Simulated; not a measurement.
# Na2WO4 (Fd-3m): cost and accuracy of phonon frequencies, part 2 of 3

Which level is worth its cost for the vibrations of Na2WO4 (Fd-3m)?

DFT PBEsol, scalar-relativistic, plane waves, PAW; PAW set soft_1 (the session's first sound run).

So far. Step 3 (Tight relaxation): The largest force component left is 0.033 meV/Å and the pressure is -0.002 GPa, within the tolerances set. The cell now holds 13.50 Å³/atom.

## (4) Phonons at this level, cutoff 420 eV, level PBEsol, PAW; PAW set soft 1

Phonons at the base level, against which the other rungs are read.

The input, input.yaml:

```yaml
crystal:
  lattice:
    - [0.0, 4.5546194265, 4.5546194265]
    - [4.5546194265, 0.0, 4.5546194265]
    - [4.5546194265, 4.5546194265, 0.0]
  atoms:
    - { symbol: Na, position: [0.625, 0.625, 0.625] }
    - { symbol: Na, position: [0.125, 0.625, 0.625] }
    - { symbol: Na, position: [0.625, 0.625, 0.125] }
    - { symbol: Na, position: [0.625, 0.125, 0.625] }
    - { symbol: W, position: [0.0, 0.0, 0.0] }
    - { symbol: W, position: [0.25, 0.25, 0.25] }
    - { symbol: O, position: [0.8867284358, 0.8867284358, 0.8867284358] }
    - { symbol: O, position: [0.9101853073, 0.3632715642, 0.3632715642] }
    - { symbol: O, position: [0.8867284358, 0.8867284358, 0.3398146927] }
    - { symbol: O, position: [0.3632715642, 0.9101853073, 0.3632715642] }
    - { symbol: O, position: [0.3398146927, 0.8867284358, 0.8867284358] }
    - { symbol: O, position: [0.3632715642, 0.3632715642, 0.3632715642] }
    - { symbol: O, position: [0.8867284358, 0.3398146927, 0.8867284358] }
    - { symbol: O, position: [0.3632715642, 0.3632715642, 0.9101853073] }
kpoints:
  mp_grid: { grid: [4, 4, 4] }
hamiltonian:
  xc: pbesol
  pseudopotentials: { kind: paw, paw: { folder: soft_1 }, xc_functional: pbe }
scf:
  occupations: { method: fixed }
output:
  eigenvalues: true
phonons:
  method: dfpt
  dielectric: true
  rigid_motions: translations
  raman: true
```

The run is started by

```sh
$ dft run input.yaml --threads 16 --pin off --max-ram 61440MiB --backend cuda --events-out ev --progress --plain --runs-dir out
```

Numbers of over 12 decimals in the logs are rounded to 6 here.

The program printed:

```text
[...]
Crystal: 14 atoms, lattice volume = 188.967 Å³
Basis set: ecut = 420 eV, 3695 PW (Γ), exchange–correlation on 96×96×96 points (8 copies of the dense FFT grid, shifted against one another)
Bands: 70, of which v1, the nominal top of the filled ones, is band 56 counted from 1 (55 counted from 0)
Symmetry: 48 space group operations
k-points: 24 of 64 (irreducible under 2 space group operations, time reversal used)
[...]
SCF iter   1: F=—  HF=-30925.428050 eV  |F-HF|=—  |Δ(HF+E_count)|=         —  Δρ=1.05e-1  dr2=3.41e1  ethr=3.10e-3  ⟨swp⟩=5.0  Hψ=4970  notcnv=0  defer=209
[...]
SCF iter   2: F=—  HF=-30917.030705 eV  |F-HF|=—  |Δ(HF+E_count)|=    8.40e0  Δρ=5.15e-2  dr2=4.37e0  ethr=3.10e-3  ⟨swp⟩=3.0  Hψ=3553  notcnv=0  defer=215
[...]
SCF iter  12: F=-30915.391472 eV  HF=-30915.391472 eV  |F-HF|=7.28e-12  |Δ(HF+E_count)|=  1.96e-10  Δρ=1.04e-7  dr2=1.92e-11  ethr=1.00e-12  ⟨swp⟩=14.1  Hψ=10127  notcnv=0
SCF 1 converged in 12 iterations: F = -30915.391472 eV  dr2 = 1.92e-11
[...]
NSCF: frozen V_eff on 1 k-points
[...]
DFPT response loops at Γ: preconditioner auto → none (the input reference at scf.mixing.eps_inf says where Resta's filter doesn't serve); β = 0.50; Broyden in place of MSR1
── the response to a field inside a basis, on 4×4×4 k-points: an SCF that follows is theirs, and a resumed run solves both again ──
[...]
Bands: 57, of which v1, the nominal top of the filled ones, is band 56 counted from 1 (55 counted from 0)
k-points: 10 of 64 (irreducible under 12 space group operations)
[...]
Eigensolver: Dense (10 Hₖ)
SCF iter   1: F=—  HF=-30914.549407 eV  |F-HF|=—  |Δ(HF+E_count)|=         —  Δρ=5.33e-4  dr2=2.45e-4  ethr=1.00e-1
[...]
SCF iter   2: F=—  HF=-30914.549480 eV  |F-HF|=—  |Δ(HF+E_count)|=   7.37e-5  Δρ=2.90e-4  dr2=9.65e-5  ethr=2.19e-7
[...]
SCF 1 converged in 7 iterations: F = -30914.549514 eV  dr2 = 5.75e-11
[...]
SCF converged after 12 iterations
[...]
920.26      1             0.0000                 0.0000               —
        924.98      1             0.0000               314.7633           0.000
  optical modes at Γ + LO–TO along q̂ = [1.0000, 0.0000, 0.0000]:
      ω (cm⁻¹)  modes    IR ((D/Å)²/amu)  static Raman (Å⁴/amu)  depolarisation
         88.80      3             0.0000                 1.8380           0.750
        120.28      3             0.0000                 0.0000               —
        162.06      2             4.6049                 0.0000               —
        165.31      3             0.0000                 0.0000               —
        172.69      1             0.3255                 0.0000               —
        195.23      2             0.0000                 0.0000               —
        218.89      2             9.1326                 0.0000               —
        230.42      3             0.0000                 0.0000               —
        241.53      1             1.2198                 0.0000               —
        277.46      1             0.0000                 0.0000               —
        288.53      2            10.5400                 0.0000               —
        306.82      2             0.0000                52.8080           0.750
        330.97      1             6.9645                 0.0000               —
        364.37      3             0.0000                 1.4986           0.750
        371.38      2             0.0000                 0.0000               —
        805.37      3             0.0000                49.6141           0.750
        820.25      2            54.5814                 0.0000               —
        887.64      1            30.9196                 0.0000               —
        920.26      1             0.0000                 0.0000               —
        924.98      1             0.0000               314.7633           0.000
  optical modes at Γ + LO–TO along q̂ = [0.0000, 1.0000, 0.0000]:
      ω (cm⁻¹)  modes    IR ((D/Å)²/amu)  static Raman (Å⁴/amu)  depolarisation
         88.80      3             0.0000                 1.8380           0.750
        120.28      3             0.0000                 0.0000               —
        162.06      2             4.6049                 0.0000               —
        165.31      3             0.0000                 0.0000               —
        172.69      1             0.3255                 0.0000               —
        195.23      2             0.0000                 0.0000               —
        218.89      2             9.1326                 0.0000               —
        230.42      3             0.0000                 0.0000               —
        241.53      1             1.2198                 0.0000               —
        277.46      1             0.0000                 0.0000               —
        288.53      2            10.5400                 0.0000               —
        306.82      2             0.0000                52.8080           0.750
        330.97      1             6.9645                 0.0000               —
        364.37      3             0.0000                 1.4986           0.750
        371.38      2             0.0000                 0.0000               —
        805.37      3             0.0000                49.6141           0.750
        820.25      2            54.5814                 0.0000               —
        887.64      1            30.9196                 0.0000               —
        920.26      1             0.0000                 0.0000               —
        924.98      1             0.0000               314.7633           0.000
  optical modes at Γ + LO–TO along q̂ = [0.0000, 0.0000, 1.0000]:
      ω (cm⁻¹)  modes    IR ((D/Å)²/amu)  static Raman (Å⁴/amu)  depolarisation
         88.80      3             0.0000                 1.8380           0.750
        120.28      3             0.0000                 0.0000               —
        162.06      2             4.6049                 0.0000               —
        165.31      3             0.0000                 0.0000               —
        172.69      1             0.3255                 0.0000               —
        195.23      2             0.0000                 0.0000               —
        218.89      2             9.1326                 0.0000               —
        230.42      3             0.0000                 0.0000               —
        241.53      1             1.2198                 0.0000               —
        277.46      1             0.0000                 0.0000               —
        288.53      2            10.5400                 0.0000               —
        306.82      2             0.0000                52.8080           0.750
        330.97      1             6.9645                 0.0000               —
        364.37      3             0.0000                 1.4986           0.750
        371.38      2             0.0000                 0.0000               —
        805.37      3             0.0000                49.6141           0.750
        820.25      2            54.5814                 0.0000               —
        887.64      1            30.9196                 0.0000               —
        920.26      1             0.0000                 0.0000               —
        924.98      1             0.0000               314.7633           0.000
```

Wall time 15 s (1 × NVIDIA GB200 with 16 threads of Arm Neoverse V2, shared host); peak memory 2.7 GiB; 1.7 min of CPU time.

This step gave:

| Item | Value |
| --- | --- |
| sum-rule residual before enforcement | 5.84e-5 eV/Å² |
| miss of the charge sum rule | 2.04e-5 e |
| point group | m-3m |
| highest optical mode at the zone centre (no LO-TO term) | 925.0 cm⁻¹ |
| lowest optical zone-centre mode | 88.8 cm⁻¹ |
| mean high-frequency dielectric constant | 2.864 |
| largest Born charge (third of the trace) | 3.192 e |
| mean static dielectric constant | 6.102 |
| top of the zone-centre spectrum with the field | 925.0 cm⁻¹ |

Without the LO-TO term. Patterns of degenerate modes are one choice out of their space. Modes at Γ, with each element's share of the kinetic energy; the lowest 24 and highest 6 of 42:

```
mode  frequency (cm⁻¹)  symmetry  Na %  W %  O %
   1               0.0  acoustic    16   63   22
   2               0.0  acoustic    16   63   22
   3               0.0  acoustic    16   63   22
   4              88.8       T2g     0   82   18
   5              88.8       T2g     0   82   18
   6              88.8       T2g     0   82   18
   7             120.3       T2u    74    0   26
   8             120.3       T2u    74    0   26
   9             120.3       T2u    74    0   26
  10             162.1       T1u    81   16    4
  11             162.1       T1u    81   16    4
  12             162.1       T1u    81   16    4
  13             165.3       T1g     0    0  100
  14             165.3       T1g     0    0  100
  15             165.3       T1g     0    0  100
  16             195.2        Eu    99    0    1
  17             195.2        Eu    99    0    1
  18             218.9       T1u    96    2    2
  19             218.9       T1u    96    2    2
  20             218.9       T1u    96    2    2
  21             230.4       T2u    26    0   74
  22             230.4       T2u    26    0   74
  23             230.4       T2u    26    0   74
  24             277.5       A2u   100    0    0
  37             805.4       T2g     0   12   88
  38             820.2       T1u     0   12   88
  39             820.2       T1u     0   12   88
  40             820.2       T1u     0   12   88
  41             920.3       A2u     0    0  100
  42             925.0       A1g     0    0  100
```

Displacements in mode 5 (88.8 cm⁻¹), the largest set to 1:
```
Na1  0.00  0.00  0.00
Na2  0.00  0.00  0.00
Na3  0.00  0.00  0.00
Na4  0.00  0.00  0.00
W5  -0.40 -1.00 -0.20
W6   0.40  1.00  0.20
O7  -0.47 -0.86 -0.35
O8   0.15  0.75  0.24
O9  -0.42 -0.80  0.03
O10  0.20  0.69  0.08
O11 -0.15 -0.75 -0.24
O12  0.47  0.86  0.35
O13 -0.20 -0.69 -0.08
O14  0.42  0.80 -0.03
```

Displacements in mode 10 (162.1 cm⁻¹), the largest set to 1:
```
Na1  0.01  0.00  0.64
Na2 -0.46  0.18  0.82
Na3 -0.64 -0.65  1.00
Na4  0.19 -0.47  0.82
W5   0.06  0.06 -0.21
W6   0.06  0.06 -0.21
O7  -0.09 -0.09  0.07
O8   0.08 -0.15  0.00
O9   0.15  0.15 -0.06
O10 -0.15  0.08  0.00
O11  0.08 -0.15  0.00
O12 -0.09 -0.09  0.07
O13 -0.15  0.08  0.00
O14  0.15  0.15 -0.06
```

Optical modes at the zone centre, without and with the macroscopic field of the longitudinal modes; each column is sorted by frequency, so a row need not hold one and the same mode. Modes with and without the field, by row:

| rank among optical modes | no field (cm⁻¹) | q along (1, 0, 0) (cm⁻¹) |
| --- | --- | --- |
| 1 | 88.8 | 88.8 |
| 2 | 88.8 | 88.8 |
| 3 | 88.8 | 88.8 |
| 4 | 120.3 | 120.3 |
| 5 | 120.3 | 120.3 |
| 6 | 120.3 | 120.3 |
| 7 | 162.1 | 162.1 |
| 8 | 162.1 | 162.1 |
| 9 | 162.1 | 165.3 |
| 10 | 165.3 | 165.3 |
| 11 | 165.3 | 165.3 |
| 12 | 165.3 | 172.7 |
| 13 | 195.2 | 195.2 |
| 14 | 195.2 | 195.2 |
| 15 | 218.9 | 218.9 |
| 16 | 218.9 | 218.9 |
| 17 | 218.9 | 230.4 |
| 18 | 230.4 | 230.4 |
| 19 | 230.4 | 230.4 |
| 20 | 230.4 | 241.5 |
| 21 | 277.5 | 277.5 |
| 22 | 288.5 | 288.5 |
| 23 | 288.5 | 288.5 |
| 24 | 288.5 | 306.8 |
| 25 | 306.8 | 306.8 |
| 26 | 306.8 | 331 |
| 27 | 364.4 | 364.4 |
| 28 | 364.4 | 364.4 |
| 29 | 364.4 | 364.4 |
| 30 | 371.4 | 371.4 |
| 31 | 371.4 | 371.4 |
| 32 | 805.4 | 805.4 |
| 33 | 805.4 | 805.4 |
| 34 | 805.4 | 805.4 |
| 35 | 820.2 | 820.2 |
| 36 | 820.2 | 820.2 |
| 37 | 820.2 | 887.6 |
| 38 | 920.3 | 920.3 |
| 39 | 925 | 925 |

High-frequency dielectric tensor:

```
2.86 0.00 0.00
0.00 2.86 0.00
0.00 0.00 2.86
```

Born charge (rows field, columns displacement) (e), principal values of the symmetric part by kind of site:

```csv
atom,atoms with these values,low,middle,high,mean
Na1,4,0.78,1.48,1.48,1.24
W5,2,3.19,3.19,3.19,3.19
O7,8,-2.52,-0.87,-0.87,-1.42
```

In full for O7:

```
-1.42 -0.55 -0.55
-0.55 -1.42 -0.55
-0.55 -0.55 -1.42
```

Transverse modes. Infrared lines, with heights relative to the strongest:

```
position (cm⁻¹)  label  relative intensity
             89    T2g                 0.0
            120    T2u                 0.0
            162    T1u                 8.4
            165    T1g                 0.0
            195     Eu                 0.0
            219    T1u                  17
            230    T2u                 0.0
            278    A2u                 0.0
            288    T1u                  19
            307     Eg                 0.0
            364    T2g                 0.0
            371     Eu                 0.0
            805    T2g                 0.0
            820    T1u                 100
            920    A2u                 0.0
            925    A1g                 0.0
```

Activity x (w_L - w)^4 (n + 1)/w, 532 nm, 300 K; modes without the macroscopic field alone. Raman lines, with heights relative to the strongest:

```csv
position (cm⁻¹),label,relative intensity
89,T2g,21
120,T2u,0.0
162,T1u,0.0
165,T1g,0.0
195,Eu,0.0
219,T1u,0.0
230,T2u,0.0
278,A2u,0.0
288,T1u,0.0
307,Eg,74
364,T2g,1.6
371,Eu,0.0
805,T2g,19
820,T1u,0.0
920,A2u,0.0
925,A1g,100
```

Acoustic zeros apart, the lowest mode solved is real, 88.8 cm⁻¹.

## (5) Relaxation at the next level, cutoff 420 eV, level LDA, PAW; PAW set soft 1

LDA is the simplest rung. It overbinds, so a smaller cell is to be expected. The cell is relaxed at this level first, starting from the base cell; the level goes from PBEsol, PAW; PAW set soft_1 to LDA, PAW; PAW set soft_1.

This step: DFT LDA, scalar-relativistic, plane waves, PAW; PAW set soft_1.

Changes to input.yaml since step 4:

```diff
@@ -23,3 +23,3 @@
 hamiltonian:
-  xc: pbesol
+  xc: lda
   pseudopotentials: { kind: paw, paw: { folder: soft_1 }, xc_functional: pbe }
@@ -28,7 +28,9 @@
 output:
+  forces: true
+  stress: true
   eigenvalues: true
-phonons:
-  method: dfpt
-  dielectric: true
-  rigid_motions: translations
-  raman: true
+relax:
+  adjacent_minimum: "off"
+  f_tol: 0.001
+  max_steps: 60
+  cell: { stress_tol: 0.01 }
```

The program printed:

```text
[...]
Crystal: 14 atoms, lattice volume = 188.967 Å³
Basis set: ecut = 420 eV, 3695 PW (Γ)
Bands: 70, of which v1, the nominal top of the filled ones, is band 56 counted from 1 (55 counted from 0)
Symmetry: 48 space group operations
[...]
k-points: 8 of 64
[...]
- { symbol: Na, position: [0.625000, 0.125000, 0.625000] }
    - { symbol: W, position: [0, 0, 0] }
    - { symbol: W, position: [0.25, 0.25, 0.25] }
    - { symbol: O, position: [0.885087, 0.885087, 0.885087] }
    - { symbol: O, position: [0.905262, 0.364913, 0.364913] }
    - { symbol: O, position: [0.885087, 0.885087, 0.344738] }
    - { symbol: O, position: [0.364913, 0.905262, 0.364913] }
    - { symbol: O, position: [0.344738, 0.885087, 0.885087] }
    - { symbol: O, position: [0.364913, 0.364913, 0.364913] }
    - { symbol: O, position: [0.885087, 0.344738, 0.885087] }
    - { symbol: O, position: [0.364913, 0.364913, 0.905262] }
[key lines of the parts left out:]
P = ⅓ Tr σ = -0.0059 GPa (-0.059 kbar)
```

Wall time 3.7 s (1 × NVIDIA GB200 with 16 threads); peak memory 1.1 GiB; 11 s of CPU time.

Step by step:

```
step  energy less that of the first step (eV)  largest force component (eV/Å)  pressure (GPa)  volume (Å³)
   1                                   0.0000                          0.1296           -4.20       188.97
   2                                  -0.1169                          0.0868           -0.94       182.68
   3                                  -0.1504                          0.0053            0.17       178.10
   4                                  -0.1492                          0.0002           -0.01       178.64
   5                                  -0.1493                          0.0001            0.00       178.62
   6                                  -0.1267                          0.0001           -0.21       178.62
   7                                  -0.1287                          0.0000            0.00       178.08
   8                                  -0.1282                          0.0000           -0.01       178.08
```

The log counts 2 steps on a newly chosen plane-wave basis, not all of them marked here; energy and pressure can jump at such steps.

The run keeps the 48 symmetry operations that it works with, so distortions that break them were not tested.

```csv
"conventional cell, symmetrised",before,after,change
a (Å),9.109,8.931,-2.0 %
b (Å),9.109,8.931,-2.0 %
c (Å),9.109,8.931,-2.0 %
volume (Å³/atom),13.50,12.72,-5.8 %
```

The atoms that moved most (Å, as changes of fractional coordinates times the final cell):

```csv
atom,dx,dy,dz,length
O11,-0.015,0.015,0.015,0.025
O13,0.015,-0.015,0.015,0.025
O9,0.015,0.015,-0.015,0.025
O8,0.015,-0.015,-0.015,0.025
O10,-0.015,0.015,-0.015,0.025
O14,-0.015,-0.015,0.015,0.025
O7,-0.015,-0.015,-0.015,0.025
O12,0.015,0.015,0.015,0.025
```

The relaxed structure:

```cif
data_structure
_symmetry_space_group_name_H-M 'P 1'
_symmetry_Int_Tables_number 1
_cell_length_a 6.3150
_cell_length_b 6.3150
_cell_length_c 6.3150
_cell_angle_alpha 60.000
_cell_angle_beta 60.000
_cell_angle_gamma 60.000
_cell_volume 178.08
loop_
_atom_site_label
_atom_site_type_symbol
_atom_site_fract_x
_atom_site_fract_y
_atom_site_fract_z
_atom_site_occupancy
Na1 Na 0.62500 0.62500 0.62500 1
Na2 Na 0.12500 0.62500 0.62500 1
Na3 Na 0.62500 0.62500 0.12500 1
Na4 Na 0.62500 0.12500 0.62500 1
W5 W 0.00000 0.00000 0.00000 1
W6 W 0.25000 0.25000 0.25000 1
O7 O 0.88509 0.88509 0.88509 1
O8 O 0.90526 0.36491 0.36491 1
O9 O 0.88509 0.88509 0.34474 1
O10 O 0.36491 0.90526 0.36491 1
O11 O 0.34474 0.88509 0.88509 1
O12 O 0.36491 0.36491 0.36491 1
O13 O 0.88509 0.34474 0.88509 1
O14 O 0.36491 0.36491 0.90526 1
```

This step gave:

- pressure: -0.005859 GPa
- gap on the k-mesh: 5.108 eV
- volume per atom: 12.72 Å³
- direct gap on mesh: 5.108 eV

The volume is 12.72 Å³/atom, -5.8 % against the base level.

[end of part 2 of 3]

[Logs are printed without paths, hosts, clocks, repeated set-up lines and the standing remarks that a program may print on its own settings, such as how far it seeks lower states.]

[Hosts, paths, dates, database ids (printed as entryN), source tags and the programs' standing remarks are cut or masked in the printed files.]
